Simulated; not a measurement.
**LiTaO3 (R3c): spin-orbit coupling beyond the local functionals**

How far does spin-orbit coupling move the gap of LiTaO3 (R3c)?

Main program and level: unnamed code; density functionals with and without spin-orbit coupling, plane waves, PAW.

### Step 1. Set-up

Symmetry: R3c, No. 161, trigonal system. Conventional cell: a = 5.154 Å, b = 5.154 Å, c = 13.783 Å, α = 90.00°, β = 90.00°, γ = 120.00°. Li has 6 O at 2.04 to 2.31 Å nearest. Nearest to Ta lie 6 O at 1.91 to 2.07 Å. Nearest to O lie 2 Ta at 1.91 to 2.07 Å and 2 Li at 2.04 to 2.31 Å. Farther neighbours and most contacts between anions are not listed.

The cell and positions come from the Crystallography Open Database and are kept as given unless a step says otherwise. Spin-orbit coupling is left out unless a step names it. The default PAW set here is soft_2. Its files were made with PBE.

### Step 2. HSE06, 4×4×4 mesh

This step: DFT, HSE06, plane waves, PAW.

input.yaml

```yaml
crystal:
  lattice:
    - [2.577, 1.4878316437, 4.5943333333]
    - [-2.577, 1.4878316437, 4.5943333333]
    - [0.0, -2.9756632874, 4.5943333333]
  atoms:
    - { symbol: Li, position: [0.2808, 0.2808, 0.2808] }
    - { symbol: Li, position: [0.7808, 0.7808, 0.7808] }
    - { symbol: Ta, position: [0.0009, 0.0009, 0.0009] }
    - { symbol: Ta, position: [0.5009, 0.5009, 0.5009] }
    - { symbol: O, position: [0.11927, 0.3637, 0.72643] }
    - { symbol: O, position: [0.72643, 0.11927, 0.3637] }
    - { symbol: O, position: [0.3637, 0.72643, 0.11927] }
    - { symbol: O, position: [0.22643, 0.8637, 0.61927] }
    - { symbol: O, position: [0.8637, 0.61927, 0.22643] }
    - { symbol: O, position: [0.61927, 0.22643, 0.8637] }
kpoints:
  mp_grid: { grid: [4, 4, 4] }
  band_path:
    path:
      - [0.0, 0.0, 0.0]
      - [-0.5, -0.5, -0.5]
      - [-0.5, -0.23658182, -0.76341818]
      - [-0.23658182, 0.23658182, -0.5]
      - [0.0, 0.0, -0.5]
      - [0.0, 0.36829091, -0.36829091]
      - [-0.36829091, 0.0, -0.63170909]
      - [-0.5, 0.0, -0.5]
      - [-0.15, -0.15, -0.15]
    npoints: 1
hamiltonian:
  xc: hse06
scf:
  occupations: { method: fixed }
  n_extra_bands: 7
output:
  eigenvalues: true
```

Launch:

```bash
$ dft run input.yaml --threads 3 --pin off --max-ram 92160MiB --backend cuda --events-out ev --progress --plain --runs-dir out --devices 1 --max-vram 13GiB
```

Numbers of over 12 decimals in the logs are rounded to 6 here.

The program printed:

```text
scf.n_extra_bands = 7 over 34 filled bands (N_el = 68.0): the run solves 41 bands
GPUs: using 1 of 1 available (devices: 1).
Engine: dft, x86_64-unknown-linux-gnu
Pseudopotentials: kind: paw
Pseudopotential: Li, paw, valence charge 3, recommended cutoff 420 eV (normal), Li.paw
Pseudopotential: Ta, paw, valence charge 13, recommended cutoff 420 eV (normal), Ta.paw
Pseudopotential: O, paw, valence charge 6, recommended cutoff 420 eV (normal), O.paw
Functional definition: HSE06
  parameter a = 0.25
  parameter omega = 0.11/bohr
  exchange = pbe_x - a*pbe_x_sr(omega) + a*exact_x_sr(omega)
  correlation = pbe_c
davidson cushion auto → on  (no smearing: the cushion is to keep the highest requested band from converging to the state above it; pin scf.eigensolver.cushion to override)
device memory: the entry about to start is reckoned to put 2.3 GiB on a device that reports 46.3 GiB free (of which the cap on the GPU budget leaves the run 13.0 GiB)
GPU FFT provider: cuFFT
GPU libraries: cuBLAS 13.8.2, cuFFT 12.4.0, cuSOLVER 12.3.4
Crystal: 10 atoms, lattice volume = 105.692 Å³
Basis set: ecut = 420 eV, 2079 PW (Γ)
Bands: 41, of which v1, the nominal top of the filled ones, is band 34 counted from 1 (33 counted from 0)
Symmetry: 6 space group operations
Space group: R3c (ITA 161), of the structure as read, at distance tolerance 4.7e-5 Å
k-points: 13 of 64 (time reversal used)
Non-local potential: Li, projectors of the file, l = 0: 3, l = 1: 2, l = 2: 1
Non-local potential: Ta, projectors of the file, l = 0: 3, l = 1: 2, l = 2: 2, l = 3: 1
Non-local potential: O, projectors of the file, l = 0: 2, l = 1: 2, l = 2: 1
PAW form: soft (Blöchl's): semilocal exchange-correlation on the pseudo side does not see the compensation charge
PAW frozen core: Ta, regenerated for the run's functional, and the local potential with it (the file was generated under x = pbe(κ = 0.804, μ = 0.219515), c = pbe(β = 0.066725))
PAW frozen core: O, regenerated for the run's functional, and the local potential with it (the file was generated under x = pbe(κ = 0.804, μ = 0.219515), c = pbe(β = 0.066725))
PAW one-centre angular grid: Li, 110 points (default); XC on 96 Gauss nodes
PAW one-centre angular grid: Ta, 590 points (default); XC on 64 Gauss nodes
PAW one-centre angular grid: O, 110 points (default); XC on 96 Gauss nodes
Initial density: superposition of atomic densities (neutral atoms: chi_scale 0, normalization atom), corrected by the library's trained network
Initial wavefunctions: pseudopotential atomic-orbital guess
GPU buffer pool allocated for 64000 grid points (all kernels)
GPU transforms: local potential and band sums: pruned to the plane-wave sphere, on 40×40×40
[...]
Frozen-core exchange: fock
SCF iter   1: F=—  HF=-23691.021073 eV  |F-HF|=—  |Δ(HF+E_count)|=         —  Δρ=4.21e-5  dr2=8.27e-7  ethr=5.49e-7  ⟨swp⟩=3.2  Hψ=1207  notcnv=0
preconditioner: auto → none  [insulator: Δε(μ)=5.433 eV  Ē_g=13.538 eV  n_scr=26 (ndim 8)  ℏωp=25.0 eV  f_vac=0.021]
SCF iter   2: F=—  HF=-23691.021076 eV  |F-HF|=—  |Δ(HF+E_count)|=   2.49e-6  Δρ=3.04e-5  dr2=6.43e-7  ethr=8.89e-10  ⟨swp⟩=5.5  Hψ=2222  notcnv=0  defer=4
iter 3 solved again at ethr=4.94e-11 eV; its pass at ethr=8.89e-10 eV (dr2=3.36e-8 eV) is discarded
SCF iter   3: F=-23691.021075 eV  HF=-23691.021075 eV  |F-HF|=1.38e-8  |Δ(HF+E_count)|=   2.04e-7  Δρ=1.07e-5  dr2=3.89e-8  ethr=4.94e-11  ⟨swp⟩=2.6  Hψ=2475  notcnv=0
SCF 3 converged in 3 iterations: F = -23691.021075 eV  dr2 = 3.89e-8
hybrid outer 2: dexx = +1.805e-6 eV, tail = 1.04e-7 eV, Δε = 2.55e-3 eV (about 1.17e-4 eV left of the loop's levels)
device memory: the entry about to start is reckoned to put 0.9 GiB on a device that reports 48.2 GiB free (of which the cap on the GPU budget leaves the run 13.0 GiB)
NSCF: frozen V_eff on 9 k-points
hybrid SCF converged: 2 outer / 9 inner (+3 warm-up), last move |dexx| = 1.81e-6 eV, tail = 1.04e-7 eV
Stability not checked: this state was not tested for a lower state beside it, because the functional holds exact exchange (a hybrid, or Hartree-Fock), whose exchange loop this test does not read (fock_operator; see scf.lower_state_search)
Free energy (F): -23691.021076 eV
Frozen-core exchange: fock
Harris-Foulkes:  -23691.021076 eV  (|F-HF|=1.38e-8)
Internal energy: -23691.021076 eV  (E = F + TS)
E sigma→0 (E₀):  -23691.021076 eV
Fermi energy:    6.559922 eV
--- Per-component energies (eV) ---
  E_band       = -733.282971
  E_kinetic    = 1827.924401
  E_local      = -3980.397239  (includes V_loc(G=0)·N_el)
  E_nonlocal   = 247.004042
  E_hartree    = 1392.047594
  E_xc         = -721.340915
  E_vxc        = -795.960641  (∫ρ·V_xc dr)
  E_exx        = -212.155458  (= α·E_x^exact, valence–valence)
  E_paw        = -17752.827683  (= ΣΔE_a)
  E_vpaw       = -391.650931  (= ΣTr[D̂ρ^β])
  E_aug_tail   = 0.015068  (compensation charges beyond the density's cutoff)
  E_ewald      = -4484.424955
  E_core_change = -6.865931  (= ΣΔE_core)
  E_smearing   = -0.000000  (= −TS)
  E_closure    = -0.000000  (closes the sum)
  Σ components = -23691.021076   (vs F -23691.021076, Δ=-3.64e-12)
--- Band table (eV; the first three rows and the last of 13) ---
  k-point 0: bands = [... 30 lower, 6.0423, 6.2149, 6.5599, 6.5599, 11.9934, 11.9934, 12.3469, 14.1934, ... 3 higher]
  k-point 1: bands = [... 30 lower, 6.1349, 6.1979, 6.3775, 6.4946, 12.2718, 12.3235, 12.7529, 14.1094, ... 3 higher]
  k-point 2: bands = [... 30 lower, 6.1943, 6.1943, 6.3135, 6.3135, 12.8293, 12.8293, 13.5555, 13.5555, ... 3 higher]
  k-point 12: bands = [... 30 lower, 6.2519, 6.2519, 6.2519, 6.2519, 13.4647, 13.4647, 13.7784, 13.7784, ... 3 higher]
```

It took 41 s on 1 × NVIDIA H100 80GB HBM3 (shared by 6 runs) with 3 threads of AMD EPYC 7R13 (Zen 3), shared host; peak memory 1.4 GiB.

This step gave:

```yaml
gap: 5.414 eV
valence_top_at: k = (-0.150, -0.150, -0.150)
conduction_bottom_at: Γ
least_direct_gap: 5.433 eV
exact_exchange_fraction: 0.25
```

The gap is indirect, with the least direct gap 0.020 eV higher.

### Step 3. HSE06+SOC, 4×4×4 mesh

The many-body steps leave out spin-orbit coupling, so its effect is taken from a two-component run, with twice the bands.

This step: DFT, HSE06 with spin-orbit coupling, plane waves, PAW.

input.yaml: that of step 2 with these lines changed.

```diff
@@ -34,3 +34,6 @@
   occupations: { method: fixed }
-  n_extra_bands: 7
+  n_extra_bands: 14
+magnetization:
+  noncollinear: true
+  spin_orbit: true
 output:
```

The program printed:

```text
[...]
GPUs: using 1 of 1 available (devices: 1).
[...]
non-collinear run that drives no moment, with spin-orbit: no starting moment large enough to seed its density (crystal.atoms[].spin), no starting occupations that ask for one, no magnetisation constraint and no magnetic field, so the semilocal B_xc is pinned to zero
[...]
GPU FFT provider: cuFFT
GPU libraries: cuBLAS 13.8.2, cuFFT 12.4.0, cuSOLVER 12.3.4
Crystal: 10 atoms, lattice volume = 105.692 Å³
Basis set: ecut = 420 eV, 2079 PW (Γ)
Bands: 82, of which v1, the nominal top of the filled ones, is band 68 counted from 1 (67 counted from 0)
Symmetry: 6 space group operations + 6 with time reversal
[...]
k-points: 13 of 64 (time reversal used)
Projection manifold: j_resolved (fully-relativistic pseudo-atomic orbitals)
[...]
GPU buffer pool allocated for 64000 grid points (all kernels)
[...]
SCF iter   1: F=—  HF=-23736.560796 eV  |F-HF|=—  |Δ(HF+E_count)|=         —  Δρ=7.10e-2  dr2=4.57e0  dr2_m=0.00e0 (ungated)  ethr=1.00e-1  |M|=0.00e0 ∫|m|=0.00e0 μB  |m|>n=0.0e0 m-floor=0.0e0 τ_xc=0.0e0  β_m=0.30  ⟨swp⟩=3.5  Hψ=3988  notcnv=0
[...]
SCF iter   5: F=-23735.812609 eV  HF=-23735.812797 eV  |F-HF|=1.89e-4  |Δ(HF+E_count)|=   2.67e-3  Δρ=7.00e-4  dr2=4.16e-4  dr2_m=0.00e0 (ungated)  ethr=1.21e-5  |M|=0.00e0 ∫|m|=0.00e0 μB  |m|>n=0.0e0 m-floor=0.0e0 τ_xc=0.0e0  ⟨swp⟩=3.9  Hψ=3026  notcnv=0
SCF 1 stopped early in 5 iterations: F = -23735.812609 eV  dr2 = 4.16e-4
[...]
GPU FFT provider: cuFFT
GPU libraries: cuBLAS 13.8.2, cuFFT 12.4.0, cuSOLVER 12.3.4
Projection manifold: j_resolved (fully-relativistic pseudo-atomic orbitals)
[...]
GPU buffer pool allocated for 64000 grid points (all kernels)
[...]
Frozen-core exchange: fock
SCF iter   1: F=—  HF=-23701.059826 eV  |F-HF|=—  |Δ(HF+E_count)|=         —  Δρ=1.32e-2  dr2=2.98e-1  dr2_m=0.00e0 (ungated)  ethr=6.11e-6  |M|=0.00e0 ∫|m|=0.00e0 μB  |m|>n=0.0e0 m-floor=0.0e0 τ_xc=0.0e0  β_m=0.30  ⟨swp⟩=6.5  Hψ=5224  notcnv=0
[...]
SCF iter   5: F=-23700.995434 eV  HF=-23700.995451 eV  |F-HF|=1.70e-5  |Δ(HF+E_count)|=   1.04e-4  Δρ=2.03e-4  dr2=3.23e-5  dr2_m=0.00e0 (ungated)  ethr=3.28e-7  |M|=0.00e0 ∫|m|=0.00e0 μB  |m|>n=0.0e0 m-floor=0.0e0 τ_xc=0.0e0  ⟨swp⟩=3.0  Hψ=2582  notcnv=0
SCF 2 stopped early in 5 iterations: F = -23700.995434 eV  dr2 = 3.23e-5
[...]
hybrid outer 1: dexx = +3.332e-2 eV, tail = 1.17e-4 eV
GPU FFT provider: cuFFT
GPU libraries: cuBLAS 13.8.2, cuFFT 12.4.0, cuSOLVER 12.3.4
Projection manifold: j_resolved (fully-relativistic pseudo-atomic orbitals)
GPU buffer pool allocated for 64000 grid points (all kernels)
[...]
Frozen-core exchange: fock
SCF iter   1: F=—  HF=-23700.995001 eV  |F-HF|=—  |Δ(HF+E_count)|=         —  Δρ=7.91e-5  dr2=4.85e-6  dr2_m=0.00e0 (ungated)  ethr=8.57e-7  |M|=0.00e0 ∫|m|=0.00e0 μB  |m|>n=0.0e0 m-floor=0.0e0 τ_xc=0.0e0  β_m=0.30  ⟨swp⟩=3.6  Hψ=2401  notcnv=0
[...]
SCF iter   5: F=-23700.995002 eV  HF=-23700.995002 eV  |F-HF|=5.01e-8  |Δ(HF+E_count)|=   8.44e-8  Δρ=9.25e-6  dr2=5.54e-8  dr2_m=0.00e0 (ungated)  ethr=4.65e-10  |M|=0.00e0 ∫|m|=0.00e0 μB  |m|>n=0.0e0 m-floor=0.0e0 τ_xc=0.0e0  ⟨swp⟩=3.0  Hψ=2476  notcnv=0
SCF 3 converged in 5 iterations: F = -23700.995002 eV  dr2 = 5.54e-8
[...]
NSCF: frozen V_eff on 9 k-points
[...]
Magnetization: |M| = 0.0000 μB,  M = (+0.0000, +0.0000, +0.0000) μB
Absolute magnetization: 0.0000 μB (∫|m|)
  site 0: m = (+0.0000, +0.0000, +0.0000) μB, |m| = 0.0000 μB  (R = 0.84 Å)
  site 1: m = (+0.0000, +0.0000, +0.0000) μB, |m| = 0.0000 μB  (R = 0.84 Å)
  site 2: m = (+0.0000, +0.0000, +0.0000) μB, |m| = 0.0000 μB  (R = 0.79 Å)
  site 3: m = (+0.0000, +0.0000, +0.0000) μB, |m| = 0.0000 μB  (R = 0.79 Å)
  site 4: m = (+0.0000, +0.0000, +0.0000) μB, |m| = 0.0000 μB  (R = 0.79 Å)
  site 5: m = (+0.0000, +0.0000, +0.0000) μB, |m| = 0.0000 μB  (R = 0.79 Å)
  site 6: m = (+0.0000, +0.0000, +0.0000) μB, |m| = 0.0000 μB  (R = 0.79 Å)
  site 7: m = (+0.0000, +0.0000, +0.0000) μB, |m| = 0.0000 μB  (R = 0.79 Å)
  site 8: m = (+0.0000, +0.0000, +0.0000) μB, |m| = 0.0000 μB  (R = 0.79 Å)
  site 9: m = (+0.0000, +0.0000, +0.0000) μB, |m| = 0.0000 μB  (R = 0.79 Å)
Free energy (F): -23700.995002 eV
Frozen-core exchange: fock
[...]
Internal energy: -23700.995002 eV  (E = F + TS)
E sigma→0 (E₀):  -23700.995002 eV
Fermi energy:    6.578935 eV
[...]
--- Band table (eV; the first three rows and the last of 13) ---
  k-point 0: bands = [... 64 lower, 6.5458, 6.5458, 6.5789, 6.5789, 11.8988, 11.8988, 12.0065, 12.0065, ... 10 higher]
  k-point 1: bands = [... 64 lower, 6.3765, 6.3778, 6.4911, 6.5045, 12.0984, 12.2081, 12.3778, 12.4426, ... 10 higher]
  k-point 2: bands = [... 64 lower, 6.3121, 6.3121, 6.3274, 6.3274, 12.7450, 12.7450, 12.8474, 12.8474, ... 10 higher]
  k-point 12: bands = [... 64 lower, 6.2713, 6.2713, 6.2810, 6.2810, 13.3974, 13.3974, 13.3974, 13.3974, ... 10 higher]
```

It took 87 s on 1 × NVIDIA H100 80GB HBM3 (shared by 6 runs) with 3 threads; peak memory 2.5 GiB; 3.2 min of CPU time.

Numbers from this step:

| Quantity | Value |
| --- | --- |
| gap | 5.293 eV |
| valence top at | k = (-0.150, -0.150, -0.150) |
| conduction bottom at | Γ |
| least direct gap | 5.320 eV |
| exact-exchange fraction | 0.25 |

The gap stands −0.12 eV against HSE06.

### Step 4. Together

Times are wall times on 1 × NVIDIA H100 80GB HBM3 (shared by 6 runs) with 3 threads of AMD EPYC 7R13 (Zen 3), shared host, good to a factor of about two.

| level | gap (eV) | with coupling (eV) | change (eV) | time | with coupling |
| --- | --- | --- | --- | --- | --- |
| HSE06 | 5.41 | 5.29 | −0.12 | 41 s | 87 s |

### Step 5. Summary of results

```
HSE06     : 5.41 eV
HSE06+SOC : 5.29 eV
```

Spin-orbit coupling changes the gap by −0.12 eV and the least direct gap by −0.11 eV.

[Paths, hosts, dates, memory and timing lines, banners, echoed tables and standing remarks are left out of the program output.]

[Logs are printed without paths, hosts, clocks, repeated set-up lines and the standing remarks that a program may print on its own settings, such as how far it seeks lower states.]

[Runs of the session that timed out or met a known fault of the program may be left out.]

[Cells called generated may have been cut or substituted from an entry of the Crystallography Open Database or the Materials Project.]

[Hosts, paths, dates, database ids (printed as entryN), source tags and the programs' standing remarks are cut or masked in the printed files.]
